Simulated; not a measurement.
**Lattice dynamics of ZrIr (Pm-3m)**

How does ZrIr (Pm-3m) vibrate, and is this structure a minimum?

Method: DFT PBEsol, scalar-relativistic, plane waves, PAW; PAW set soft_1.

## Step 1: The starting structure

Symmetry: Pm-3m, No. 221, cubic system. The conventional cell has a = 3.318 Å, b = 3.318 Å, c = 3.318 Å, α = 90.00°, β = 90.00°, γ = 90.00°. Nearest to Zr lie 8 Ir at 2.87 Å. Nearest to Ir lie 8 Zr at 2.87 Å. Farther neighbours are not listed.

As a file:

```cif
data_structure
_symmetry_space_group_name_H-M 'Pm-3m'
_symmetry_Int_Tables_number 221
_cell_length_a 3.3180
_cell_length_b 3.3180
_cell_length_c 3.3180
_cell_angle_alpha 90.000
_cell_angle_beta 90.000
_cell_angle_gamma 90.000
_cell_volume 36.53
loop_
_atom_site_label
_atom_site_type_symbol
_atom_site_symmetry_multiplicity
_atom_site_Wyckoff_symbol
_atom_site_fract_x
_atom_site_fract_y
_atom_site_fract_z
_atom_site_occupancy
Zr1 Zr 1 b 0.50000 0.50000 0.50000 1
Ir1 Ir 1 a 0.00000 0.00000 0.00000 1
```

## Step 2: Relaxation

The cell and atoms are relaxed, since residual forces and stress would shift the frequencies.

Input file input.yaml:

```yaml
crystal:
  lattice:
    - [3.318, 0.0, 0.0]
    - [0.0, 3.318, 0.0]
    - [0.0, 0.0, 3.318]
  atoms:
    - { symbol: Zr, position: [0.5, 0.5, 0.5] }
    - { symbol: Ir, position: [0.0, 0.0, 0.0] }
kpoints:
  mp_grid: { grid: [12, 12, 12] }
hamiltonian:
  xc: pbesol
  pseudopotentials: { kind: paw, paw: { folder: soft_1 }, xc_functional: pbe }
scf:
  occupations: { method: gaussian, width: 0.1 }
output:
  forces: true
  stress: true
  eigenvalues: true
relax:
  adjacent_minimum: "off"
  f_tol: 0.005
  max_steps: 80
  cell: { stress_tol: 0.05 }
```

Started as:

```bash
$ dft run input.yaml --threads 4 --pin off --max-ram 10240MiB --backend cpu --events-out ev --progress --plain --runs-dir out
```

Numbers of over 12 decimals in the logs are rounded to 6 here.

The program printed:

```text
Engine: dft, aarch64-unknown-linux-gnu
Pseudopotentials: kind: paw
Pseudopotential: Zr, paw, valence charge 12, recommended cutoff 420 eV (normal), soft_1/Zr.paw
Pseudopotential: Ir, paw, valence charge 17, recommended cutoff 420 eV (normal), soft_1/Ir.paw
Functional definition: PBEsol
  exchange = pbesol_x
  correlation = pbesol_c
Crystal: 2 atoms, lattice volume = 36.528 Å³
Basis set: ecut = 420 eV, 739 PW (Γ), exchange–correlation on 48×48×48 points (8 copies of the dense FFT grid, shifted against one another)
Bands: 19, of which v1, the nominal top of the filled ones, is band 15 counted from 1 (14 counted from 0)
Symmetry: 48 space group operations
Space group: Pm-3m (ITA 221), of the structure as read, at distance tolerance 3.3e-5 Å
k-points: 84 of 1728
Non-local potential: Zr, projectors of the file, l = 0: 3, l = 1: 2, l = 2: 2, l = 3: 1
Non-local potential: Ir, projectors of the file, l = 0: 3, l = 1: 2, l = 2: 2, l = 3: 1
PAW form: soft (Blöchl's): semilocal exchange-correlation on the pseudo side does not see the compensation charge
PAW frozen core: Zr, regenerated for the run's functional, and the local potential with it (the file was generated under x = pbe(κ = 0.804, μ = 0.219515), c = pbe(β = 0.066725))
PAW frozen core: Ir, regenerated for the run's functional, and the local potential with it (the file was generated under x = pbe(κ = 0.804, μ = 0.219515), c = pbe(β = 0.066725))
PAW one-centre angular grid: Zr, 590 points (default); XC on 64 Gauss nodes
PAW one-centre angular grid: Ir, 590 points (default); XC on 64 Gauss nodes
Initial density: superposition of atomic densities (chi_scale 0.1, normalization cell, long waves kept (reshape's long-wave potential 0.00 eV rms))
Initial wavefunctions: pseudopotential atomic-orbital guess
Functional: x = pbesol(κ = 0.804, μ = 0.123457), c = pbesol(β = 0.046)
SCF iter   1: F=—  HF=-15931.743851 eV  |F-HF|=—  |Δ(HF+E_count)|=         —  Δρ=1.28e-1  dr2=1.02e1  ethr=3.10e-3  ⟨swp⟩=4.1  Hψ=6356  notcnv=0
preconditioner: auto → none  [metal: Δε(μ)=0.005 eV  Ē_g=5.147 eV  σ=0.100 eV  W_gap=0.03  n_scr=6 (ndim 8)  ℏωp=22.2 eV  f_vac=0.000  D(μ)=3.38/eV (n_scr^D=32)  sad-step TF]
SCF iter   2: F=—  HF=-15931.129288 eV  |F-HF|=—  |Δ(HF+E_count)|=   6.15e-1  Δρ=8.36e-2  dr2=4.82e0  ethr=3.10e-3  ⟨swp⟩=2.0  Hψ=2574  notcnv=0  defer=15
SCF iter   3: F=—  HF=-15930.621795 eV  |F-HF|=—  |Δ(HF+E_count)|=   5.07e-1  Δρ=1.99e-2  dr2=2.97e-1  ethr=3.10e-3  ⟨swp⟩=2.0  Hψ=2452  notcnv=0  defer=15
SCF iter   4: F=—  HF=-15930.584705 eV  |F-HF|=—  |Δ(HF+E_count)|=   3.71e-2  Δρ=1.95e-3  dr2=2.02e-3  ethr=1.02e-3  ⟨swp⟩=1.6  Hψ=2351  notcnv=0  defer=22
SCF iter   5: F=—  HF=-15930.584516 eV  |F-HF|=—  |Δ(HF+E_count)|=   1.88e-4  Δρ=3.33e-4  dr2=4.93e-5  ethr=6.97e-6  ⟨swp⟩=2.4  Hψ=2609  notcnv=0  defer=22
SCF iter   6: F=—  HF=-15930.584504 eV  |F-HF|=—  |Δ(HF+E_count)|=   1.20e-5  Δρ=4.58e-5  dr2=5.75e-7  ethr=1.70e-7  ⟨swp⟩=2.3  Hψ=2612  notcnv=0  defer=22
SCF iter   7: F=-15930.584504 eV  HF=-15930.584504 eV  |F-HF|=5.82e-9  |Δ(HF+E_count)|=   6.09e-8  Δρ=7.76e-6  dr2=1.25e-8  ethr=3.45e-10  ⟨swp⟩=6.1  Hψ=7143  notcnv=0
SCF 1 converged in 7 iterations: F = -15930.584504 eV  dr2 = 1.25e-8
  greatest PAW one-centre occupation: 1.000 electrons in one spin orbital (limit 2), on the Ir atom at site 1 (counted from 0), in its partial waves of l = 0
relax step   1: F+E_penalty+E_count = -15930.58450426 eV  Δ(F+E_penalty+E_count) = +0.000e0 eV  max|allowed force component| = 1.841e-30 eV/Å  Δτ_max = 0.0000 Å  P = -8.710 GPa  Ω = 36.528 Å³  (7 SCF iters, dr2 threshold 1.00e-7 eV, accepted)
Crystal: 2 atoms, lattice volume = 31.442 Å³
Basis set: ecut = 420 eV, 619 PW (Γ), exchange–correlation on 48×48×48 points (8 copies of the dense FFT grid, shifted against one another)
Initial density: handed on by an earlier stage of this run
Initial wavefunctions: those handed on with the density
iter 1 solved again at ethr=1.09e-3 eV; its pass at ethr=3.10e-3 eV (dr2=3.17e-1 eV) is discarded
SCF iter   1: F=—  HF=-15930.416671 eV  |F-HF|=—  |Δ(HF+E_count)|=         —  Δρ=2.34e-2  dr2=3.19e-1  ethr=1.09e-3  ⟨swp⟩=1.0  Hψ=8843  notcnv=0
preconditioner: auto → none  [metal: Δε(μ)=0.040 eV  Ē_g=13.681 eV  σ=0.100 eV  W_gap=0.22  n_scr=6 (ndim 8)  ℏωp=28.9 eV  f_vac=0.000  D(μ)=1.70/eV (n_scr^D=18)]
SCF iter   2: F=—  HF=-15930.378524 eV  |F-HF|=—  |Δ(HF+E_count)|=   3.81e-2  Δρ=9.04e-3  dr2=5.07e-2  ethr=1.09e-3  ⟨swp⟩=1.9  Hψ=1863  notcnv=0
SCF iter   3: F=—  HF=-15930.370763 eV  |F-HF|=—  |Δ(HF+E_count)|=   7.76e-3  Δρ=1.63e-3  dr2=1.09e-3  ethr=1.75e-4  ⟨swp⟩=1.3  Hψ=1678  notcnv=0
SCF iter   4: F=—  HF=-15930.370673 eV  |F-HF|=—  |Δ(HF+E_count)|=   9.04e-5  Δρ=2.63e-4  dr2=1.14e-5  ethr=3.77e-6  ⟨swp⟩=2.0  Hψ=2016  notcnv=0
SCF iter   5: F=—  HF=-15930.370669 eV  |F-HF|=—  |Δ(HF+E_count)|=   3.45e-6  Δρ=3.56e-5  dr2=2.81e-7  ethr=3.91e-8  ⟨swp⟩=2.0  Hψ=2495  notcnv=0
SCF iter   6: F=-15930.370669 eV  HF=-15930.370669 eV  |F-HF|=3.87e-9  |Δ(HF+E_count)|=   2.82e-8  Δρ=4.06e-6  dr2=5.32e-9  ethr=6.90e-10  ⟨swp⟩=5.1  Hψ=6930  notcnv=0
SCF 2 converged in 6 iterations: F = -15930.370669 eV  dr2 = 5.32e-9
relax step   2: F+E_penalty+E_count = -15930.37066915 eV  Δ(F+E_penalty+E_count) = +2.138e-1 eV  max|allowed force component| = 7.757e-30 eV/Å  Δτ_max = 0.0000 Å  P = +26.813 GPa  Ω = 31.442 Å³  energy of the carried Pulay correction = +8.305e-4 eV  (6 SCF iters, dr2 threshold 2.00e-7 eV, rejected (line search))
Crystal: 2 atoms, lattice volume = 35.135 Å³
Basis set: ecut = 420 eV, 691 PW (Γ), exchange–correlation on 48×48×48 points (8 copies of the dense FFT grid, shifted against one another)
iter 1 solved again at ethr=8.04e-4 eV; its pass at ethr=3.10e-3 eV (dr2=2.33e-1 eV) is discarded
SCF iter   1: F=—  HF=-15930.663539 eV  |F-HF|=—  |Δ(HF+E_count)|=         —  Δρ=1.85e-2  dr2=2.38e-1  ethr=8.04e-4  ⟨swp⟩=1.0  Hψ=8782  notcnv=0
preconditioner: auto → none  [metal: Δε(μ)=0.035 eV  Ē_g=13.206 eV  σ=0.100 eV  W_gap=0.20  n_scr=6 (ndim 8)  ℏωp=27.3 eV  f_vac=0.000  D(μ)=2.04/eV (n_scr^D=18)]
SCF iter   2: F=—  HF=-15930.635167 eV  |F-HF|=—  |Δ(HF+E_count)|=   2.84e-2  Δρ=6.66e-3  dr2=3.25e-2  ethr=8.04e-4  ⟨swp⟩=1.7  Hψ=1743  notcnv=0
SCF iter   3: F=—  HF=-15930.630461 eV  |F-HF|=—  |Δ(HF+E_count)|=   4.71e-3  Δρ=1.08e-3  dr2=4.18e-4  ethr=1.12e-4  ⟨swp⟩=1.4  Hψ=1697  notcnv=0
SCF iter   4: F=—  HF=-15930.630458 eV  |F-HF|=—  |Δ(HF+E_count)|=   2.72e-6  Δρ=2.12e-4  dr2=7.92e-6  ethr=1.44e-6  ⟨swp⟩=2.1  Hψ=2009  notcnv=0
SCF iter   5: F=—  HF=-15930.630453 eV  |F-HF|=—  |Δ(HF+E_count)|=   4.71e-6  Δρ=2.41e-5  dr2=1.17e-7  ethr=2.73e-8  ⟨swp⟩=2.3  Hψ=2439  notcnv=0
SCF iter   6: F=—  HF=-15930.630453 eV  |F-HF|=—  |Δ(HF+E_count)|=   4.89e-7  Δρ=3.14e-6  dr2=1.04e-9  ethr=4.04e-10  ⟨swp⟩=2.2  Hψ=2764  notcnv=0
SCF iter   7: F=—  HF=-15930.630453 eV  |F-HF|=—  |Δ(HF+E_count)|=  2.26e-10  Δρ=5.12e-7  dr2=9.90e-11  ethr=3.59e-12  ⟨swp⟩=2.0  Hψ=2734  notcnv=0
SCF iter   8: F=-15930.630453 eV  HF=-15930.630453 eV  |F-HF|=3.64e-12  |Δ(HF+E_count)|=  2.00e-11  Δρ=5.02e-8  dr2=7.50e-13  ethr=1.00e-12  ⟨swp⟩=5.0  Hψ=6803  notcnv=0
the search or the solves at the SCF's close seem to have found levels that the self-consistency loop had missed (the run counts 1). By its estimate they hold under 1e-12 electrons; where the run keeps them, the occupations were computed again with them
SCF 3 converged in 8 iterations: F = -15930.630453 eV  dr2 = 7.50e-13
relax step   3: F+E_penalty+E_count = -15930.63045264 eV  Δ(F+E_penalty+E_count) = -4.595e-2 eV  max|allowed force component| = 1.157e-29 eV/Å  Δτ_max = 0.0000 Å  P = -1.554 GPa  Ω = 35.135 Å³  energy of the carried Pulay correction = +2.157e-4 eV  (8 SCF iters, accepted)
[...]
relax step   4: F+E_penalty+E_count = -15930.63179309 eV  Δ(F+E_penalty+E_count) = -1.340e-3 eV  max|allowed force component| = 5.160e-30 eV/Å  Δτ_max = 0.0000 Å  P = +0.129 GPa  Ω = 34.847 Å³  energy of the carried Pulay correction = +2.615e-4 eV  (6 SCF iters, dr2 threshold 2.00e-7 eV, accepted)
[...]
relax step   5: F+E_penalty+E_count = -15930.63179843 eV  Δ(F+E_penalty+E_count) = -5.338e-6 eV  max|allowed force component| = 2.314e-29 eV/Å  Δτ_max = 0.0000 Å  P = +0.002 GPa  Ω = 34.868 Å³  energy of the carried Pulay correction = +2.581e-4 eV  (6 SCF iters, dr2 threshold 4.18e-8 eV, accepted)
Initial wavefunctions: pseudopotential atomic-orbital guess (no wavefunctions were taken with the density)
iter 1 solved again at ethr=2.26e-8 eV; its pass at ethr=3.10e-3 eV (dr2=6.55e-6 eV) is discarded
SCF iter   1: F=—  HF=-15930.631519 eV  |F-HF|=—  |Δ(HF+E_count)|=         —  Δρ=6.73e-5  dr2=2.52e-7  ethr=2.26e-8  ⟨swp⟩=3.0  Hψ=11333  notcnv=0
preconditioner: auto → none  [metal: Δε(μ)=0.021 eV  Ē_g=5.718 eV  σ=0.100 eV  W_gap=0.12  n_scr=6 (ndim 8)  ℏωp=22.7 eV  f_vac=0.000  D(μ)=2.00/eV (n_scr^D=18)]
SCF iter   2: F=—  HF=-15930.631521 eV  |F-HF|=—  |Δ(HF+E_count)|=   1.35e-6  Δρ=3.20e-5  dr2=5.22e-8  ethr=8.69e-10  ⟨swp⟩=2.2  Hψ=2756  notcnv=0
SCF iter   3: F=—  HF=-15930.631521 eV  |F-HF|=—  |Δ(HF+E_count)|=   3.37e-8  Δρ=3.32e-6  dr2=1.87e-9  ethr=1.80e-10  ⟨swp⟩=3.0  Hψ=2811  notcnv=0
SCF iter   4: F=—  HF=-15930.631521 eV  |F-HF|=—  |Δ(HF+E_count)|=  3.22e-10  Δρ=8.52e-7  dr2=1.17e-10  ethr=6.44e-12  ⟨swp⟩=2.6  Hψ=2825  notcnv=0
iter 5 did not close the SCF: its close was put off for the readings that it lacked (scf_convergence_deferred on its scf_iter line)
SCF iter   5: F=-15930.631521 eV  HF=-15930.631521 eV  |F-HF|=3.64e-12  |Δ(HF+E_count)|=  4.00e-11  Δρ=1.10e-7  dr2=2.89e-12  ethr=1.00e-12  ⟨swp⟩=1.0  Hψ=1596  notcnv=0
SCF iter   6: F=-15930.631521 eV  HF=-15930.631521 eV  |F-HF|=7.28e-12  |Δ(HF+E_count)|=  7.28e-12  Δρ=1.33e-8  dr2=2.73e-14  ethr=1.00e-12  ⟨swp⟩=3.8  Hψ=6272  notcnv=0
SCF 6 converged in 6 iterations: F = -15930.631521 eV  dr2 = 2.73e-14
relax step   6: F+E_penalty+E_count = -15930.63152067 eV  Δ(F+E_penalty+E_count) = +2.778e-4 eV  max|allowed force component| = 2.735e-29 eV/Å  Δτ_max = 0.0000 Å  P = +0.005 GPa  Ω = 34.868 Å³  stress off target by 5.36e-3 GPa  SCF on the basis re-selected at this cell (its energy is not comparable with the rows above)  (6 SCF iters)
basis re-selected at this cell: Δ(F+E_penalty+E_count) = +2.778e-4 eV, ΔP = +0.004 GPa vs the last step (what re-selecting the basis moved, of the pressure what is left beyond the Pulay correction that the steps carried, after the strain that the cell walked since its last selection, with what the two solves' SCF thresholds leave and, on support functions, any second-order correction that the steps lacked; it is no m [...]
SCF converged after 6 iterations
Free energy (F): -15930.631521 eV
Harris-Foulkes:  -15930.631521 eV  (|F-HF|=7.28e-12)
Internal energy: -15930.621530 eV  (E = F + TS)
E sigma→0 (E₀):  -15930.626525 eV
Entropy (-TS):   -0.009991 eV (-4.995 meV/atom)
Fermi energy:    19.973957 eV
--- Per-component energies (eV) ---
  E_band       = -207.595091
  E_kinetic    = 858.959976
  E_local      = -1897.023979  (includes V_loc(G=0)·N_el)
  E_nonlocal   = 269.483083
  E_hartree    = 690.145482
  E_xc         = -383.863675
  E_vxc        = -440.286337  (∫ρ·V_xc dr)
  E_paw        = -12040.157683  (= ΣΔE_a)
  E_vpaw       = -379.019128  (= ΣTr[D̂ρ^β])
  E_aug_tail   = 0.000333  (compensation charges beyond the density's cutoff)
  E_ewald      = -3428.596134
  E_core_change = 0.431069  (= ΣΔE_core)
  E_smearing   = -0.009991  (= −TS)
  E_closure    = -0.000000  (closes the sum)
  Σ components = -15930.631521   (vs F -15930.631521, Δ=0.00e0)
--- Forces (eV/Å), atoms counted from 1 ---
  atom   1  Zr    -0.00000000    -0.00000000     0.00000000
  atom   2  Ir    -0.00000000     0.00000000    -0.00000000
  max |Σ_I F_I| component: 4.63e-29 eV/Å
--- Stress (GPa, compression-positive) ---
        0.005361       0.000000      -0.000000
        0.000000       0.005361       0.000000
       -0.000000       0.000000       0.005361
  P = ⅓ Tr σ = 0.0054 GPa (0.054 kbar)
--- Band table (eV; the first three rows and the last of 84) ---
  k-point 0: bands = [... 11 lower, 17.4519, 17.4519, 17.4519, 21.3301, 21.3301, 24.4631, 24.4631, 24.4631]
  k-point 1: bands = [... 11 lower, 17.4353, 17.4353, 17.4917, 21.1576, 21.3893, 23.8923, 23.8923, 24.3632]
  k-point 2: bands = [... 11 lower, 17.3951, 17.3951, 17.6048, 20.6865, 21.5158, 22.8788, 22.8788, 24.0898]
  k-point 83: bands = [... 11 lower, 17.3716, 17.3716, 17.3716, 19.3310, 19.3310, 22.8800, 24.7612, 24.7612]
--- Relaxed structure (5 steps of the walk, 4 accepted, 1 SCFs on fresh bases) ---
  F+E_penalty+E_count = -15930.63152067 eV   max|allowed force component| = 2.735e-29 eV/Å   (the final SCF, on the basis selected at the relaxed cell)
  cell:  # Å, volume = 34.8680 Å³
    - [3.266949, 0, 0]
    - [0, 3.266949, 0.0]
    - [0, 0.0, 3.266949]
  atoms:
    - { symbol: Zr, position: [0.500000, 0.500000, 0.500000] }
    - { symbol: Ir, position: [0, 0, 0] }
```

It took 4.7 s on 4 threads of Arm Neoverse V2, shared host; peak memory 0.37 GiB; 17 s of CPU time.

The steps of the relaxation:

| step | energy less that of the first step (eV) | largest force component (eV/Å) | pressure (GPa) | volume (Å³) |
| --- | --- | --- | --- | --- |
| 1 | 0.0000 | 0.0000 | -8.71 | 36.53 |
| 2 | 0.2138 | 0.0000 | 26.81 | 31.44 |
| 3 | -0.0459 | 0.0000 | -1.55 | 35.14 |
| 4 | -0.0473 | 0.0000 | 0.13 | 34.85 |
| 5 | -0.0473 | 0.0000 | 0.00 | 34.87 |
| 6* | -0.0470 | 0.0000 | 0.01 | 34.87 |

Relaxation steps marked * repeat the geometry before them on a plane-wave basis chosen anew for their cell, so energy and pressure can jump there. Relaxation step 2 was tried and not accepted.

Forces are held to the 48 operations that the run works with; a distortion that breaks them can't arise in this run.

| conventional cell, symmetrised | before | after | change |
| --- | --- | --- | --- |
| a (Å) | 3.318 | 3.267 | -1.5 % |
| b (Å) | 3.318 | 3.267 | -1.5 % |
| c (Å) | 3.318 | 3.267 | -1.5 % |
| volume (Å³/atom) | 18.26 | 17.43 | -4.5 % |

The relaxed structure:

```xyz
2
Lattice="3.2669 0.0000 0.0000 0.0000 3.2669 0.0000 0.0000 0.0000 3.2669" Properties=species:S:1:pos:R:3 pbc="T T T"
Zr    1.6335    1.6335    1.6335
Ir    0.0000    0.0000    0.0000
```

This step gave:

| Property | Result |
| --- | --- |
| pressure | 0.005361 GPa |
| volume per atom | 17.43 Å³ |
| gap on the k-mesh | 0 eV |

In this step the volume went from 18.26 to 17.43 Å³/atom.

## Step 3: Relaxing to small forces for the phonons

Phonons need a cell at rest on their own settings, so the relaxation is repeated with tight tolerances on forces and stress, using the mesh and the filling of the phonon run that follows.

input.yaml, the sections that differ from step 2:

```yaml
crystal:
  lattice:
    - [3.2669493626, 0.0, 0.0]
    - [0.0, 3.2669493626, 0.0]
    - [0.0, 0.0, 3.2669493626]
  atoms:
    - { symbol: Zr, position: [0.5, 0.5, 0.5] }
    - { symbol: Ir, position: [0.0, 0.0, 0.0] }
scf:
  occupations: { method: methfessel_paxton, width: 0.2 }
relax:
  adjacent_minimum: "off"
  f_tol: 0.001
  max_steps: 60
  cell: { stress_tol: 0.01 }
# kpoints, hamiltonian, output: as in step 2
```

The program printed:

```text
[...]
Crystal: 2 atoms, lattice volume = 34.868 Å³
Basis set: ecut = 420 eV, 691 PW (Γ), exchange–correlation on 48×48×48 points (8 copies of the dense FFT grid, shifted against one another)
Bands: 19, of which v1, the nominal top of the filled ones, is band 15 counted from 1 (14 counted from 0)
Symmetry: 48 space group operations
[...]
k-points: 84 of 1728
[...]
k-point 83: bands = [... 11 lower, 17.3712, 17.3712, 17.3712, 19.3325, 19.3325, 22.8807, 24.7595, 24.7595]
--- Relaxed structure (1 steps of the walk, 1 accepted, 1 SCFs on fresh bases) ---
[...]
cell:  # Å, volume = 34.8680 Å³
    - [3.2669493626, 0.0, 0.0]
    - [0.0, 3.2669493626, 0.0]
    - [0.0, 0.0, 3.2669493626]
  atoms:
    - { symbol: Zr, position: [0.5, 0.5, 0.5] }
    - { symbol: Ir, position: [0.0, 0.0, 0.0] }
[key lines of the parts left out:]
SCF converged after 5 iterations
Free energy (F): -15930.626617 eV
Fermi energy:    19.971466 eV
P = ⅓ Tr σ = 0.0079 GPa (0.079 kbar)
```

It took 1.7 s on 4 threads; peak memory 0.37 GiB; 5.9 s of CPU time.

Little changed from the start: no atom moved by 0.005 Å and no cell edge by 0.1 %.

This step gave:

```
pressure : 0.007865 GPa
```

The forces vanish by symmetry and the pressure is 0.008 GPa, within the tolerances set. The cell now holds 17.43 Å³/atom.

(Part 1 of 2 ends here.)

[Logs are printed without paths, hosts, clocks, repeated set-up lines and the standing remarks that a program may print on its own settings, such as how far it seeks lower states.]

[Hosts, paths, dates, database ids (printed as entryN), source tags and the programs' standing remarks are cut or masked in the printed files.]
